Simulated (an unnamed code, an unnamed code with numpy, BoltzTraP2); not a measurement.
## KBr: deformation potentials from strained cells

What does a small strain do to the gap and valleys of KBr? The cell was relaxed beforehand at this level; its volume lies 15.1 % under that of the starting entry.

Calculated with the unnamed code; DFT LDA, scalar-relativistic, plane waves, PAW.

This is a report of a sequence of runs, with most program output left out.

### 1. The starting structure

It takes space group Pm-3m (No. 221, cubic). Conventional cell: a = 3.830 Å, b = 3.830 Å, c = 3.830 Å, α = 90.00°, β = 90.00°, γ = 90.00°. K has 8 Br at 3.32 Å nearest. Nearest to Br lie 8 K at 3.32 Å. Farther neighbours and most contacts between anions are not listed.

Coordinates:

```cif
data_structure
_symmetry_space_group_name_H-M 'P 1'
_symmetry_Int_Tables_number 1
_cell_length_a 3.8300
_cell_length_b 3.8300
_cell_length_c 3.8300
_cell_angle_alpha 90.000
_cell_angle_beta 90.000
_cell_angle_gamma 90.000
_cell_volume 56.18
loop_
_atom_site_label
_atom_site_type_symbol
_atom_site_fract_x
_atom_site_fract_y
_atom_site_fract_z
_atom_site_occupancy
K1 K 0.00000 0.00000 0.00000 1
Br2 Br 0.50000 0.50000 0.50000 1
```

### 2. Tight relaxation

The runs that follow take small differences, which need a base closer to rest than an ordinary relaxation gives.

File input.yaml:

```yaml
crystal:
  lattice:
    - [3.8300122188, 0.0, 0.0]
    - [0.0, 3.8300122188, 0.0]
    - [0.0, 0.0, 3.8300122188]
  atoms:
    - { symbol: K, position: [0.0, 0.0, 0.0] }
    - { symbol: Br, position: [0.5, 0.5, 0.5] }
kpoints:
  mp_grid: { grid: [6, 6, 6] }
hamiltonian:
  xc: lda
scf:
  occupations: { method: fixed }
output:
  forces: true
  stress: true
  eigenvalues: true
relax:
  adjacent_minimum: "off"
  f_tol: 0.001
  max_steps: 60
  cell: { stress_tol: 0.01 }
```

Started as:

```sh
$ dft run input.yaml --threads 2 --pin off --max-ram 5120MiB --backend cpu --events-out ev --progress --plain --runs-dir out
```

Elapsed: 1.5 s, on 2 threads of Intel Xeon Platinum 8488C (Sapphire Rapids), shared host; peak memory 0.35 GiB.

Little changed from the start: no atom moved by 0.005 Å and no cell edge by 0.1 %.

Numbers from this step:

* free energy: -4193.5784 eV
* pressure: -2.34e-5 GPa
* energy per atom: -2096.7892 eV
* volume per atom: 28.06 Å³
* VBM k: 0, -0.5, -0.5
* CBM k: 0, 0, 0
* gap on the ground-state mesh: 4.029 eV
* direct gap on the ground-state mesh: 4.352 eV

### 3. Effective masses

The curvature is taken from levels at small steps around each extremum, in 13 directions and at two step lengths.

File input.yaml:

```yaml
crystal:
  lattice:
    - [3.828396628, 0.0, 0.0]
    - [0.0, 3.828396628, 0.0]
    - [0.0, 0.0, 3.828396628]
  atoms:
    - { symbol: K, position: [0.0, 0.0, 0.0] }
    - { symbol: Br, position: [0.5, 0.5, 0.5] }
kpoints:
  mp_grid: { grid: [6, 6, 6] }
hamiltonian:
  xc: lda
scf:
  occupations: { method: gaussian, width: 0.01 }
  n_extra_bands: 8
output:
  eigenvalues: true
  eigenstates:
    kpoints:
      - [0.0, 0.0, 0.0]
      - [0.004874466, 0.0, 0.0]
      - [0.0, 0.004874466, 0.0]
      - [0.0, 0.0, 0.004874466]
      - [0.003446768, 0.003446768, 0.0]
      - [0.003446768, -0.003446768, 0.0]
      - [0.003446768, 0.0, 0.003446768]
      - [0.003446768, 0.0, -0.003446768]
      [... 204 more points cut here ...]
checkpoint:
  read: start.run
  write: ck
  compress: false
  write_wavefunctions: false
  write_every: 100000
```

The job ended after 2.2 s (2 threads; peak memory 0.4 GiB; 4.1 s of CPU time).

This step gave:

```
gap                             : 4.029 eV
least direct gap at the extrema : 4.352 eV
```

Principal masses from central differences at 0.008 and 0.03 1/Å; none where several bands meet, where no mass tensor could be fitted or where the gap at the point is too small for a parabola. Band extrema:

```csv
band,point,k1,k2,k3,valleys in the zone,degeneracy,E - E_VBM (eV),direct gap there (eV),m1 (m_e),m2 (m_e),m3 (m_e),DOS mass of one valley (m_e),conductivity mass (m_e),non-parabolicity (1/eV)
conduction,Γ,0,0,0,1,1,4.029,4.352,0.301,0.301,0.301,0.301,0.301,-
conduction,M,0,-0.5,-0.5,3,1,4.89,4.89,0.486,0.486,0.567,0.512,0.511,-
valence,M,0,-0.5,-0.5,3,1,0,4.89,0.377,2.74,2.74,1.42,0.887,-
valence,Γ,0,0,0,1,3,-0.3227,4.352,-,-,-,-,-,-
```

The refined gap is 4.029 eV, within a few meV of the value on the ground-state mesh.

### 4. Strained cell: uniform, +0.5 %

Uniform scaling of the cell gives the volume potentials and the stiffness against it.

The cell differs from the one that the last finished run ended in (a 3.828 → 3.848 Å, b 3.828 → 3.848 Å, c 3.828 → 3.848 Å).

File input.yaml:

```yaml
crystal:
  lattice:
    - [3.8475386111, 0.0, 0.0]
    - [0.0, 3.8475386111, 0.0]
    - [0.0, 0.0, 3.8475386111]
  atoms:
    - { symbol: K, position: [0.0, 0.0, 0.0] }
    - { symbol: Br, position: [0.5, 0.5, 0.5] }
kpoints:
  mp_grid: { grid: [6, 6, 6] }
hamiltonian:
  xc: lda
scf:
  occupations: { method: gaussian, width: 0.01 }
  n_extra_bands: 6
output:
  forces: true
  stress: true
  eigenvalues: true
  eigenstates:
    kpoints: [[0.0, 0.0, 0.0], [0.0, 0.5, 0.5], [0.5, 0.0, 0.5], [0.5, 0.5, 0.0]]
  write_potential: true
  volumetric_format: npy
```

Elapsed: 0.59 s, on 2 threads; peak memory 0.35 GiB.

From the run's Fermi level; bands 1 to 8 are filled. Levels at the listed points:

```csv
k1,k2,k3,band 6 (eV),band 7 (eV),band 8 (eV),band 9 (eV),band 10 (eV),band 11 (eV)
0,0,0,-2.303,-2.303,-2.303,1.985,3.368,3.368
0,0.5,0.5,-3.71,-3.71,-1.985,2.91,4.364,5.911
0.5,0,0.5,-3.71,-3.71,-1.985,2.91,4.364,5.911
0.5,0.5,0,-3.71,-3.71,-1.985,2.91,4.364,5.911
```

The pressure is -0.35 GPa.

The run ends at a pressure of -0.35 GPa.

### 5. Strained cell: uniform, -0.5 %

The same strain reversed: the difference of the two runs gives the linear term.

The cell differs from the one that the last finished run ended in (a 3.848 → 3.809 Å, b 3.848 → 3.809 Å, c 3.848 → 3.809 Å).

Edit input.yaml of step 4 so:

```diff
@@ -2,5 +2,5 @@
   lattice:
-    - [3.8475386111, 0.0, 0.0]
-    - [0.0, 3.8475386111, 0.0]
-    - [0.0, 0.0, 3.8475386111]
+    - [3.8092546448, 0.0, 0.0]
+    - [0.0, 3.8092546448, 0.0]
+    - [0.0, 0.0, 3.8092546448]
   atoms:
```

It took 0.58 s on 2 threads; peak memory 0.34 GiB; 1 s of CPU time.

From the run's Fermi level; bands 1 to 8 are filled. Levels at the listed points:

```csv
k1,k2,k3,band 6 (eV),band 7 (eV),band 8 (eV),band 9 (eV),band 10 (eV),band 11 (eV)
0,0,0,-2.373,-2.373,-2.373,2.045,3.245,3.245
0,0.5,0.5,-3.834,-3.834,-2.045,2.838,4.323,5.849
0.5,0,0.5,-3.834,-3.834,-2.045,2.838,4.323,5.849
0.5,0.5,0,-3.834,-3.834,-2.045,2.838,4.323,5.849
```

The pressure is 0.38 GPa.

The run ends at a pressure of 0.38 GPa.

### 6. Strained cell: along z, +0.5 %

A stretch along z lowers the symmetry: it can split degenerate edges and shift valleys on the z axis against those on x and y.

The cell differs from the one that the last finished run ended in (a 3.809 → 3.828 Å, b 3.809 → 3.828 Å, c 3.809 → 3.848 Å).

Edit input.yaml of step 5 so:

```diff
@@ -2,5 +2,5 @@
   lattice:
-    - [3.8092546448, 0.0, 0.0]
-    - [0.0, 3.8092546448, 0.0]
-    - [0.0, 0.0, 3.8092546448]
+    - [3.828396628, 0.0, 0.0]
+    - [0.0, 3.828396628, 0.0]
+    - [0.0, 0.0, 3.8475386111]
   atoms:
```

Wall time 0.9 s (2 threads); peak memory 0.36 GiB.

From the run's Fermi level; bands 1 to 8 are filled. Levels at the listed points:

```csv
k1,k2,k3,band 6 (eV),band 7 (eV),band 8 (eV),band 9 (eV),band 10 (eV),band 11 (eV)
0,0,0,-2.354,-2.318,-2.318,2,3.312,3.335
0,0.5,0.5,-3.764,-3.747,-2,2.879,4.361,5.896
0.5,0,0.5,-3.764,-3.747,-2,2.879,4.361,5.896
0.5,0.5,0,-3.755,-3.755,-2.028,2.889,4.318,5.854
```

At this level the gap is 4.00 eV on the k-mesh of the self-consistent run, which can miss the band edges.

### 7. Strained cell: along z, -0.5 %

The cell differs from the one that the last finished run ended in (c 3.848 → 3.809 Å).

Edit input.yaml of step 6 so:

```diff
@@ -4,3 +4,3 @@
     - [0.0, 3.828396628, 0.0]
-    - [0.0, 0.0, 3.8475386111]
+    - [0.0, 0.0, 3.8092546448]
   atoms:
```

Run time: 0.87 s. Hardware: 2 threads; peak memory 0.37 GiB.

From the run's Fermi level; bands 1 to 8 are filled. Levels at the listed points:

```
 k1   k2   k3  band 6 (eV)  band 7 (eV)  band 8 (eV)  band 9 (eV)  band 10 (eV)  band 11 (eV)
  0    0    0        -2.37        -2.37       -2.334        2.015         3.265          3.29
  0  0.5  0.5       -3.811       -3.792       -2.043        2.857         4.313         5.837
0.5    0  0.5       -3.811       -3.792       -2.043        2.857         4.313         5.837
0.5  0.5    0       -3.802       -3.802       -2.015        2.847         4.357         5.895
```

The run ends at a pressure of 0.12 GPa.

### 8. Strained cell: shear along [111], +0.5 %

A shear along [111] gives the trigonal potential and C44.

The cell differs from the one that the last finished run ended in (c 3.809 → 3.828 Å, α 90.0 → 89.4°, β 90.0 → 89.4°, γ 90.0 → 89.4°).

Edit input.yaml of step 7 so:

```diff
@@ -2,5 +2,5 @@
   lattice:
-    - [3.828396628, 0.0, 0.0]
-    - [0.0, 3.828396628, 0.0]
-    - [0.0, 0.0, 3.8092546448]
+    - [3.828396628, 0.0191419831, 0.0191419831]
+    - [0.0191419831, 3.828396628, 0.0191419831]
+    - [0.0191419831, 0.0191419831, 3.828396628]
   atoms:
```

It took 0.76 s on 2 threads; peak memory 0.35 GiB.

From the run's Fermi level; bands 1 to 8 are filled. Levels at the listed points:

```csv
k1,k2,k3,band 6 (eV),band 7 (eV),band 8 (eV),band 9 (eV),band 10 (eV),band 11 (eV)
0,0,0,-2.344,-2.344,-2.324,2.015,3.309,3.309
0,0.5,0.5,-3.785,-3.757,-2.015,2.876,4.343,5.88
0.5,0,0.5,-3.785,-3.757,-2.015,2.876,4.343,5.88
0.5,0.5,0,-3.785,-3.757,-2.015,2.876,4.343,5.88
```

The run ends at a pressure of 0.01 GPa.

### 9. Strained cell: shear along [111], -0.5 %

The cell differs from the one that the last finished run ended in (α 89.4 → 90.6°, β 89.4 → 90.6°, γ 89.4 → 90.6°).

input.yaml, the sections that differ from step 8:

```yaml
crystal:
  lattice:
    - [3.828396628, -0.0191419831, -0.0191419831]
    - [-0.0191419831, 3.828396628, -0.0191419831]
    - [-0.0191419831, -0.0191419831, 3.828396628]
  atoms:
    - { symbol: K, position: [0.0, 0.0, 0.0] }
    - { symbol: Br, position: [0.5, 0.5, 0.5] }
# kpoints, hamiltonian, scf, output: as in step 8
```

Elapsed: 0.76 s, on 2 threads; peak memory 0.36 GiB; 1.4 s of CPU time.

From the run's Fermi level; bands 1 to 8 are filled. Levels at the listed points:

```csv
k1,k2,k3,band 6 (eV),band 7 (eV),band 8 (eV),band 9 (eV),band 10 (eV),band 11 (eV)
0,0,0,-2.349,-2.331,-2.331,2.015,3.309,3.309
0,0.5,0.5,-3.785,-3.756,-2.015,2.876,4.343,5.878
0.5,0,0.5,-3.785,-3.756,-2.015,2.876,4.343,5.878
0.5,0.5,0,-3.785,-3.756,-2.015,2.876,4.343,5.878
```

The run ends at a pressure of 0.01 GPa.

### 10. Deformation potentials

Levels of different cells share no zero. Differences between bands need none; single edges are taken against the potential at the nuclei and a deep semicore band.

This step: DFT LDA, scalar-relativistic, plane waves, PAW (unnamed code with numpy post-processing).

This step gave:

* bulk modulus: 24.2 GPa
* conduction volume potential: -3.19 eV, from the deepest semicore band
* valence volume potential: 0.796 eV, from the deepest semicore band
* C11: 53.3 GPa
* C12: 9.6 GPa
* C44: 8.9 GPa
* volume deformation potential of the gap: -3.986 eV, dE_gap/dlnV
* pressure coefficient of the gap: 164.8 meV/GPa

Central differences at +-0.005; hydro per unit volume strain; trig: xy = yz = xz; mean over a degenerate set; potential at the nuclei: smooth potential under a Gaussian of 0.2 Å, mean over atoms; neither reference gives absolute potentials. Deformation, by row:

```
strain        band  point  kx (Å⁻¹)  ky (Å⁻¹)  kz (Å⁻¹)  dE/d(strain), from the electrostatic potential at the nuclei (eV)  the same from the deepest semicore band (eV)  lowest branch less the mean (eV)  highest branch less the mean (eV)
 hydro  conduction      Γ         0         0         0                                                             -3.928                                         -3.19                                 -                                  -
 hydro     valence      M         0    -0.821    -0.821                                                              0.058                                         0.796                                 -                                  -
    zz  conduction      Γ         0         0         0                                                             -3.922                                        -3.189                                 -                                  -
    zz     valence      M         0    -0.821    -0.821                                                              1.961                                         2.694                                 -                                  -
    zz     valence      M    -0.821    -0.821         0                                                              -3.73                                        -2.997                                 -                                  -
  trig  conduction      Γ         0         0         0                                                              0.006                                         0.005                                 -                                  -
  trig     valence      M         0    -0.821    -0.821                                                              -0.01                                         -0.01                                 -                                  -
```

One per cent more volume, by uniform scaling, moves the gap of 4.03 eV by -40 meV.

### 11. Summary of results

| Property | Result |
| --- | --- |
| bulk modulus | 24.2 GPa |
| conduction volume potential | -3.19 eV, from the deepest semicore band |
| valence volume potential | 0.796 eV, from the deepest semicore band |
| C11 | 53.3 GPa |
| C12 | 9.6 GPa |
| C44 | 8.9 GPa |
| volume deformation potential of the gap | -3.986 eV, dE_gap/dlnV |
| pressure coefficient of the gap | 164.8 meV/GPa |

What this shows: The gap changes by -3.99 eV per unit of uniform volume strain, and by 165 meV per GPa of hydrostatic pressure. Uniform shrinking of the cell opens the gap. Differences between bands need no reference. Shifts of a single edge depend on the reference, and neither one used here is absolute. Spin–orbit coupling is left out, which can shift and split bands of the heavier elements.

[Launcher and loader lines and one remark on files are left out of these logs.]

[Logs are printed without paths, hosts, clocks, repeated set-up lines and the standing remarks that a program may print on its own settings, such as how far it seeks lower states.]

[Hosts, paths, dates, database ids (printed as entryN), source tags and the programs' standing remarks are cut or masked in the printed files.]
